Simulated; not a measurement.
# GaFe3: parallel and opposed starts

Aim: find out whether GaFe3 carries moments, and which collinear order costs least.

Method: LDA; plane-wave spin-polarised DFT, collinear, default PAW files, self-consistent single point.

Report form: the programs' logs are mostly left out.

In doubt: warnings of the run leave room for a lower electronic state (steps 3, 4, 5, 6, 7), so energies may not be the lowest and differences between runs may mislead.

**1. The structure**

Symmetry: Pm-3m, No. 221, cubic system. The conventional cell has a = 3.701 Å, b = 3.701 Å, c = 3.701 Å, α = 90.00°, β = 90.00°, γ = 90.00°. Ga has 12 Fe at 2.62 Å nearest. Fe has 4 Ga at 2.62 Å and 8 Fe at 2.62 Å nearest. Farther neighbours are not listed.

**2. Order 1, typed as ferro +++**

The first start has every moment pointing the same way.

Input file input.yaml:

```yaml
crystal:
  lattice:
    - [3.701, 0.0, 0.0]
    - [0.0, 3.701, 0.0]
    - [0.0, 0.0, 3.701]
  atoms:
    - { symbol: Ga, position: [0.0, 0.0, 0.0] }
    - { symbol: Fe, position: [0.0, 0.5, 0.5], spin: 2.8 }
    - { symbol: Fe, position: [0.5, 0.0, 0.5], spin: 2.8 }
    - { symbol: Fe, position: [0.5, 0.5, 0.0], spin: 2.8 }
magnetization:
  spin_polarized: true
kpoints:
  mp_grid: { grid: [10, 10, 10] }
hamiltonian:
  xc: lda
scf:
  occupations: { method: fermi_dirac, width: 0.15 }
checkpoint:
  write: ground.run
  compress: false
  write_wavefunctions: false
  write_every: 100000
```

The run is started by

```console
> dft run input.yaml --threads 2 --pin off --max-ram 5120MiB --backend cpu --events-out ev --progress --plain --runs-dir out
```

The job ended after 11 s (2 threads of Arm Neoverse V1, shared host; peak memory 0.49 GiB; 22 s of CPU time).

Site moment by atom:

| atom | site moment (μB) |
| --- | --- |
| Ga1 | -0.09 |
| Fe2 | 2.32 |
| Fe3 | 2.32 |
| Fe4 | 2.32 |

The run ends ferromagnetic, with moments up to 2.32 μB.

**3. Order 2, typed as antiferro q=(0,0,1/2) +−−++−**

Wavevectors q are in fractions of the reciprocal vectors of the first cell as typed.

Opposed moments come next; the k mesh has the same density, so that energies compare.

The cell is doubled to 8 atoms to hold this order.

input.yaml, the sections that differ from step 2:

```yaml
crystal:
  lattice:
    - [3.701, 0.0, 0.0]
    - [0.0, 3.701, 0.0]
    - [0.0, 0.0, 7.402]
  atoms:
    - { symbol: Ga, position: [0.0, 0.0, 0.0] }
    - { symbol: Ga, position: [0.0, 0.0, 0.5] }
    - { symbol: Fe, position: [0.0, 0.5, 0.25], spin: 2.8 }
    - { symbol: Fe, position: [0.0, 0.5, 0.75], spin: -2.8 }
    - { symbol: Fe, position: [0.5, 0.0, 0.25], spin: -2.8 }
    - { symbol: Fe, position: [0.5, 0.0, 0.75], spin: 2.8 }
    - { symbol: Fe, position: [0.5, 0.5, 0.0], spin: 2.8 }
    - { symbol: Fe, position: [0.5, 0.5, 0.5], spin: -2.8 }
kpoints:
  mp_grid: { grid: [10, 10, 5] }
output:
  write_density: true
  write_potential: true
  elf: true
  volumetric_format: npy
# magnetization, hamiltonian, scf, checkpoint: as in step 2
```

The job ended after 76 s (2 threads; peak memory 0.91 GiB; 2.5 min of CPU time).

Site moment by atom:

| atom | site moment (μB) |
| --- | --- |
| Ga1 | -0.02 |
| Ga2 | 0.02 |
| Fe3 | 1.97 |
| Fe4 | -1.97 |
| Fe5 | -1.97 |
| Fe6 | 1.97 |
| Fe7 | 2.04 |
| Fe8 | -2.04 |

The run ends antiferromagnetic, with moments up to 2.04 μB, 136 meV an atom above the first run in free energy.

**4. Run 3 (antiferro q=(0,0,1/2) +−+−+−)**

The density is converged from the given moments; the state reached depends on that start.

This order needs a doubled cell of 8 atoms.

input.yaml, the sections that differ from step 3:

```yaml
crystal:
  lattice:
    - [3.701, 0.0, 0.0]
    - [0.0, 3.701, 0.0]
    - [0.0, 0.0, 7.402]
  atoms:
    - { symbol: Ga, position: [0.0, 0.0, 0.0] }
    - { symbol: Ga, position: [0.0, 0.0, 0.5] }
    - { symbol: Fe, position: [0.0, 0.5, 0.25], spin: 2.8 }
    - { symbol: Fe, position: [0.0, 0.5, 0.75], spin: -2.8 }
    - { symbol: Fe, position: [0.5, 0.0, 0.25], spin: 2.8 }
    - { symbol: Fe, position: [0.5, 0.0, 0.75], spin: -2.8 }
    - { symbol: Fe, position: [0.5, 0.5, 0.0], spin: 2.8 }
    - { symbol: Fe, position: [0.5, 0.5, 0.5], spin: -2.8 }
# magnetization, kpoints, hamiltonian, scf, checkpoint: as in step 3
# output: removed
```

It took 60 s on 2 threads; peak memory 0.89 GiB; 2 min of CPU time.

Site moment by atom:

| atom | site moment (μB) |
| --- | --- |
| Ga1 | -0.02 |
| Ga2 | 0.02 |
| Fe3 | 2.18 |
| Fe4 | -2.18 |
| Fe5 | 2.18 |
| Fe6 | -2.18 |
| Fe7 | 2.11 |
| Fe8 | -2.11 |

The run ends antiferromagnetic, with moments up to 2.18 μB, 70.5 meV an atom above the first run in free energy.

**5. Start 4: antiferro q=(1/2,1/2,1/2) +−+−+−**

This order needs a doubled cell of 8 atoms.

This run holds the same structure in another cell (a 3.701 → 7.402 Å, b 3.701 → 5.234 Å, c 7.402 → 5.234 Å, α 90.0 → 60.0°, β 90.0 → 45.0°, γ 90.0 → 45.0°).

input.yaml, the sections that differ from step 4:

```yaml
crystal:
  lattice:
    - [7.402, 0.0, 0.0]
    - [3.701, 3.701, 0.0]
    - [3.701, 0.0, 3.701]
  atoms:
    - { symbol: Ga, position: [0.0, 0.0, 0.0] }
    - { symbol: Ga, position: [0.5, 0.0, 0.0] }
    - { symbol: Fe, position: [0.5, 0.5, 0.5], spin: 2.8 }
    - { symbol: Fe, position: [0.0, 0.5, 0.5], spin: -2.8 }
    - { symbol: Fe, position: [0.0, 0.0, 0.5], spin: 2.8 }
    - { symbol: Fe, position: [0.5, 0.0, 0.5], spin: -2.8 }
    - { symbol: Fe, position: [0.0, 0.5, 0.0], spin: 2.8 }
    - { symbol: Fe, position: [0.5, 0.5, 0.0], spin: -2.8 }
kpoints:
  mp_grid: { grid: [5, 10, 10] }
# magnetization, hamiltonian, scf, checkpoint: as in step 4
```

The job ended after 37 s (2 threads; peak memory 0.9 GiB; 73 s of CPU time).

The run ends antiferromagnetic, with moments up to 1.91 μB, 125 meV an atom above the first run in free energy.

**6. Start 5: antiferro q=(0,1/2,1/2) +−+−+−**

This order needs a doubled cell of 8 atoms.

This run holds the same structure in another cell (a 7.402 → 3.701 Å, b 5.234 → 7.402 Å, α 60.0 → 45.0°, β 45.0 → 90.0°, γ 45.0 → 90.0°).

input.yaml, the sections that differ from step 5:

```yaml
crystal:
  lattice:
    - [3.701, 0.0, 0.0]
    - [0.0, 7.402, 0.0]
    - [0.0, 3.701, 3.701]
  atoms:
    - { symbol: Ga, position: [0.0, 0.0, 0.0] }
    - { symbol: Ga, position: [0.0, 0.5, 0.0] }
    - { symbol: Fe, position: [0.0, 0.0, 0.5], spin: 2.8 }
    - { symbol: Fe, position: [0.0, 0.5, 0.5], spin: -2.8 }
    - { symbol: Fe, position: [0.5, 0.75, 0.5], spin: 2.8 }
    - { symbol: Fe, position: [0.5, 0.25, 0.5], spin: -2.8 }
    - { symbol: Fe, position: [0.5, 0.25, 0.0], spin: 2.8 }
    - { symbol: Fe, position: [0.5, 0.75, 0.0], spin: -2.8 }
kpoints:
  mp_grid: { grid: [10, 5, 10] }
# magnetization, hamiltonian, scf, checkpoint: as in step 5
```

Run time: 1.8 min. Hardware: 2 threads; peak memory 1.2 GiB.

The run ends antiferromagnetic, with moments up to 2.12 μB, 109 meV an atom above the first run in free energy.

**7. Start 6: ferri ++−**

input.yaml, the sections that differ from step 6:

```yaml
crystal:
  lattice:
    - [3.701, 0.0, 0.0]
    - [0.0, 3.701, 0.0]
    - [0.0, 0.0, 3.701]
  atoms:
    - { symbol: Ga, position: [0.0, 0.0, 0.0] }
    - { symbol: Fe, position: [0.0, 0.5, 0.5], spin: 2.8 }
    - { symbol: Fe, position: [0.5, 0.0, 0.5], spin: 2.8 }
    - { symbol: Fe, position: [0.5, 0.5, 0.0], spin: -2.8 }
kpoints:
  mp_grid: { grid: [10, 10, 10] }
# magnetization, hamiltonian, scf, checkpoint: as in step 6
```

Elapsed: 2.2 min, on 2 threads; peak memory 1.7 GiB; 4.4 min of CPU time.

The run ends ferrimagnetic, with moments up to 2.02 μB, 145 meV an atom above the first run in free energy.

**8. Ranking**

Lowest of the starts tried; no proof of the ground state. Ranking, by row:

| typed order | final state | order kept | energy over the lowest (meV an atom) | energy (meV a magnetic atom) | largest moment (μB) | net moment (μB a cell) | atoms |
| --- | --- | --- | --- | --- | --- | --- | --- |
| ferro +++ | ferromagnetic | yes | 0 | 0 | 2.324 | 6.867 | 4 |
| antiferro q=(0,0,1/2) +-+-+- | antiferromagnetic | yes | 70.47 | 93.96 | 2.18 | 0 | 8 |
| antiferro q=(0,1/2,1/2) +-+-+- | antiferromagnetic | yes | 109.1 | 145.5 | 2.122 | 0 | 8 |
| antiferro q=(1/2,1/2,1/2) +-+-+- | antiferromagnetic | yes | 124.9 | 166.6 | 1.907 | 0 | 8 |
| antiferro q=(0,0,1/2) +--++- | antiferromagnetic | yes | 136.1 | 181.4 | 2.037 | 0 | 8 |
| ferri ++- | ferrimagnetic | yes | 145.5 | 194 | 2.02 | 2.261 | 4 |

**9. Against a Heisenberg model**

Couplings from a run on the lowest state (constrained moments), the nearest shells, then any above a tenth of the largest J:

| pair | distance (Å) | mean J (meV) | range within the shell (meV) |
| --- | --- | --- | --- |
| Fe–Fe | 2.62 | 18.7 | 0 |
| Fe–Fe | 3.70 | 5.05 | 6.5 |
| Fe–Fe | 4.53 | -1.53 | 0 |
| Fe–Fe | 5.23 | -0.725 | 3.5 |
| Fe–Fe | 5.85 | 0.351 | 0 |
| Fe–Fe | 6.41 | -0.853 | 0 |
| Fe–Fe | 6.92 | 0.202 | 0 |
| Fe–Fe | 7.40 | 0.145 | 0.50 |

With E = −Σ J e·e over ordered pairs, summed pair by pair out to 7.85 Å, the orders cost (meV a magnetic atom):

| typed order | self-consistent | from the couplings |
| --- | --- | --- |
| ferro +++ | 0.0 | 0.0 |
| antiferro q=(0,0,1/2) +-+-+- | 94.0 | 77.2 |
| antiferro q=(0,1/2,1/2) +-+-+- | 145.5 | 170.2 |
| antiferro q=(1/2,1/2,1/2) +-+-+- | 166.6 | 188.3 |
| antiferro q=(0,0,1/2) +--++- | 181.4 | 195.4 |
| ferri ++- | 194.0 | 188.5 |

**10. Results**

* lowest state found: ferromagnetic (typed ferro +++)
* largest site moment in that state: 2.32 μB
* net moment a cell in that state: 6.87 μB
* next state: antiferromagnetic, 94.0 meV a magnetic atom higher

What this shows: Of the runs that finished, the ferromagnetic state from the start «ferro +++» lies lowest, with moments up to 2.32 μB, 94 meV a magnetic atom below the next, an antiferromagnetic state. The couplings rank the orders otherwise than the self-consistent runs; why was not tested. These are free energies at a smearing of 0.15 eV; extrapolated to zero width the step to the next state is 118 meV a magnetic atom.

To bear in mind: Only free energies at a smearing of 0.15 eV are compared; with states at the Fermi level the differences shift at zero width. Only 6 distinct collinear end states were compared; further patterns, canted and longer-period orders are not in the ranking. The cell is a database entry; whether it is the phase that this substance takes at low temperature was not checked, so the results belong to this structure alone.

[Logs and program files are shortened in this print: banners, set-up blocks, solver, clock and traceback lines can be left out without a mark of their own.]

[Logs are printed without paths, hosts, clocks, repeated set-up lines and the standing remarks that a program may print on its own settings, such as how far it seeks lower states.]

[Hosts, paths, dates, database ids (printed as entryN), source tags and the programs' standing remarks are cut or masked in the printed files.]

[Where a cell is said to come from a database of computed structures, the database is the Materials Project.]
